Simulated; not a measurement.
# Formation energy and levels of the hydrogen on a lattice site H_C in SiC (P6_3mc), part 3 of 3

Aim: at which Fermi levels does H_C in SiC (P6_3mc) change its charge? The model is a cell of 108 host atoms with 1 C taken out and 1 H put in.

Place-levels on r2SCAN runs: charge-transition levels and formation energies with image-charge correction and potential alignment at the atomic sites; PAW set soft_1.

So far. Step 3 (place-levels, r2SCAN): Under r2SCAN the gap is 2.37 eV, (+4/+3) 0.00 (with band filling), (+3/+2) 0.47, (+2/+1) 0.33, (+1/0) 1.52, (0/−1) 2.22 eV; the steps are inverted, so the lowest state changes at (+3/+1) 0.40 eV.

## (4) Placing the levels, PBEsol

Level of this step: place-levels on PBEsol runs: charge-transition levels and formation energies with image-charge correction and potential alignment at the atomic sites; PAW set soft_1.

PBEsol on the same structure is run to see how far the result rests on the functional, though not on the errors that semilocal functionals share.

Input file qm1.pbesol/input.yaml:

```yaml
crystal:
  checkpoint: "../qm1.relax_smeared.run"
  host: checkpoint
total_charge: -1
basis:
  ecutwfc: 420
  xc_grid: 2
hamiltonian:
  xc: pbesol
  pseudopotentials: { kind: paw, paw: { folder: soft_1 }, xc_functional: pbe }
kpoints:
  mp_grid: { grid: [2, 2, 2], shift: [0.5, 0.5, 0.5] }
scf:
  occupations: { method: fermi_dirac, width: 0.01 }
  max_iter: 100
output:
  forces: true
  eigenvalues: true
  charged_corrections:
    epsilon: [7.09, 7.09, 7.35]
    static_epsilon: [10.43, 10.43, 10.95]
    defect_position: [0.555556, 0.444444, 0.541528]
  eigenstates: { localisation: true }
  populations: true
  band_densities: [{ bands: [v1, v1] }, { bands: [c1, c1] }]
  write_density: true
  write_potential: true
  volumetric_format: npy
  elf: true
checkpoint:
  write: "../qm1.pbesol.run"
  compress: false
  write_wavefunctions: false
  write_every: 100000
```

Run time: 2.2 min. Hardware: 4 threads of Arm Neoverse V2, shared host; peak memory 6.1 GiB; 8.6 min of CPU time.

Input file levels.pbesol.yaml:

```yaml
host:
  run: host.pbesol.run
  levels_from: { run: edges.pbesol.run }
states: [qm1.pbesol.run, q0_M1.pbesol.run, qp1.pbesol.run, qp2_M1.pbesol.run, qp3.pbesol.run, qp4_M1.pbesol.run, qm1_M2.pbesol.run]
geometry_from:
  qm1.pbesol.run: qm1.relax_smeared.run
  q0_M1.pbesol.run: q0_M1.relax.run
  qp1.pbesol.run: qp1.relax.run
  qp2_M1.pbesol.run: qp2_M1.relax.run
  qp3.pbesol.run: qp3.relax.run
  qp4_M1.pbesol.run: qp4_M1.relax.run
  qm1_M2.pbesol.run: qm1_M2.relax.run
  host.pbesol.run: host.relax.run
chemical_potentials:
  C:
    energy: -246.668769
    dataset: "<sha256 of the dataset>"
  H:
    energy: -15.609228
    dataset: "<sha256 of the dataset>"
```

Run with:

```console
dft place-levels levels.pbesol.yaml -- --threads 4 --pin off --max-ram 15073MiB
```

Numbers of over 12 decimals in the logs are rounded to 6 here.

The log of the run:

```text
(+4/+3) 0.000 eV above the valence edge (-0.644 eV without the band-filling correction), 1.899 eV under the conduction edge
[...]
(+1/0) 1.355 eV above the valence edge, 0.544 eV under the conduction edge
(0/-1) 1.868 eV above the valence edge, 0.031 eV under the conduction edge
[...]
formation energy of charge +4: +2.555 eV with the Fermi level at the valence edge
formation energy of charge +3: +2.555 eV with the Fermi level at the valence edge
formation energy of charge +2: +2.928 eV with the Fermi level at the valence edge
formation energy of charge +1: +3.056 eV with the Fermi level at the valence edge
formation energy of charge 0: +4.411 eV with the Fermi level at the valence edge
formation energy of charge -1: +6.279 eV with the Fermi level at the valence edge
  edges by pbesol of host.levels_from (edges.pbesol.run), its mesh sampled to repeats of 30.22 Å (the valence edge +0.076 eV and the conduction edge -0.222 eV from those of the host's own run), gap 1.899 eV; the host is sampled to repeats of 18.47 Å
[... the lines on each state left out ...]
```

Run time: 0.58 s. Hardware: 4 threads.

Under PBEsol the gap is 1.90 eV, (+4/+3) 0.00 (with band filling), (+3/+2) 0.37, (+2/+1) 0.13, (+1/0) 1.35, (0/−1) 1.87 eV; the steps are inverted, so the lowest state changes at (+3/+1) 0.25 eV; the stage before (r2SCAN) gave a gap of 2.37 eV and levels within 0.36 eV of these.

## (5) Side by side

Levels between neighbouring charges, in eV above each run's own valence top:

```csv
,gap (eV),(+4/+3),(+3/+2),(+2/+1),(+1/0),(0/−1),CPU time a state at this stage (restarts are quicker than cold starts)
"r2SCAN, 2×2×2 shifted mesh",2.37,0.00,0.47,0.33,1.52,2.22,22 min
"PBEsol on r2SCAN structures, 2×2×2 shifted mesh",1.90,0.00,0.37,0.13,1.35,1.87,15 min
```

## (6) Summary of results

| Item | Value |
| --- | --- |
| gap of the host | 2.37 eV (r2SCAN) |
| level (plus 4/plus 3) | 0.00 eV below the valence top (-0.63 eV above the valence top without the band-filling term) |
| level (plus 3/plus 2) | 0.47 eV above the valence top, not a change between lowest states |
| level (plus 2/plus 1) | 0.33 eV above the valence top, not a change between lowest states |
| level (plus 1/0) | 1.52 eV above the valence top |
| level (0/minus 1) | 2.22 eV above the valence top |
| level (plus 3/plus 1) | 0.40 eV above the valence top |
| lowest of the charges placed, just above the valence top (0.02 eV) | +3 |
| lowest of the charges placed, just below the conduction bottom (0.02 eV) | −1 |
| lowest formation energy at mid-gap of the charges run, C-rich | 4.75 eV |
| lowest formation energy at mid-gap of the charges run, Si-rich | 4.04 eV |

In words: Of the charges placed (−1, 0, +1, +2, +3 and +4), the lowest changes at 0.40 eV (+3/+1), 1.52 eV (+1/0) and 2.22 eV (0/−1) above the valence top, in a gap of 2.37 eV. (+3/+1) and (0/−1) lie nearer to a band edge than the share of the finite-size correction in them (0.51 and 0.23 eV), and that correction holds for a localised charge alone. (+3/+1) passes over charge +2, which lies 0.07 eV above the two there; a lower structure or spin state of it, if missed, would change that. (0/−1) lies 0.14 eV from a band edge, less than the doubt on such levels. Charges below −1 were not placed, so these runs say nothing of levels that involve them. States placed: +4 at 1 μB; +3 at 0 μB; +2 at 1 μB; +1 at 0 μB; 0 at 1 μB; −1 at 0 μB and 2 μB. Other spin states or structures, where not listed, weren't placed. The program finds carriers beyond a band edge of the host and adds a band-filling term at charge +4 (-0.62 eV); steps to such a charge show no bound level, and a defect level inside a band would be read the same way. Corrections reach 1.6 eV, so the cell is small for these charges and their levels are rough. At charge −1, 0 and +1 the atom put in ends up to 1.0 Å from its starting place, so the name tells the start alone and the levels can join different sites. H is taken at its element; compounds, which aren't counted here, bound the chemical potentials and would shift these formation energies. The program doubts the alignment of potentials for at least one state, a sign that the cell is small. Keep in mind: r2SCAN makes the gap too small and tends to spread out bound carriers; force components of up to 0.34 eV/Å remain in a run at the final settings.

Calculation against experiment:

| quantity | measured | PBEsol | r2SCAN |
| --- | --- | --- | --- |
| band gap (least gap of the host) (eV) | 3.03 | 1.90 (-1.13 eV) | 2.37 (-0.66 eV) |

Measured values from arxiv:1806.04908 (2018).

How well it matches: For the band gap, of the levels listed nearest comes r2SCAN (-0.66 eV, a clear miss) and farthest PBEsol (-1.13 eV, a clear miss). Local and semilocal functionals usually give gaps below the measured ones. Zero-point and thermal motion shift the measured gap.

[Logs are printed without paths, hosts, clocks, repeated set-up lines and the standing remarks that a program may print on its own settings, such as how far it seeks lower states.]

[Hosts, paths, dates, database ids (printed as entryN), source tags and the programs' standing remarks are cut or masked in the printed files.]

[Where a table of states has a column of steps, it counts the stored structures, which are thinned; the runs took as many ionic steps or more.]

[A defect's name tells the site on which it was built; relaxed atoms can leave that site.]

[For some hosts the program warned that the k-mesh of the response run may be too coarse for force constants and the static dielectric constant; such warnings are not shown here.]
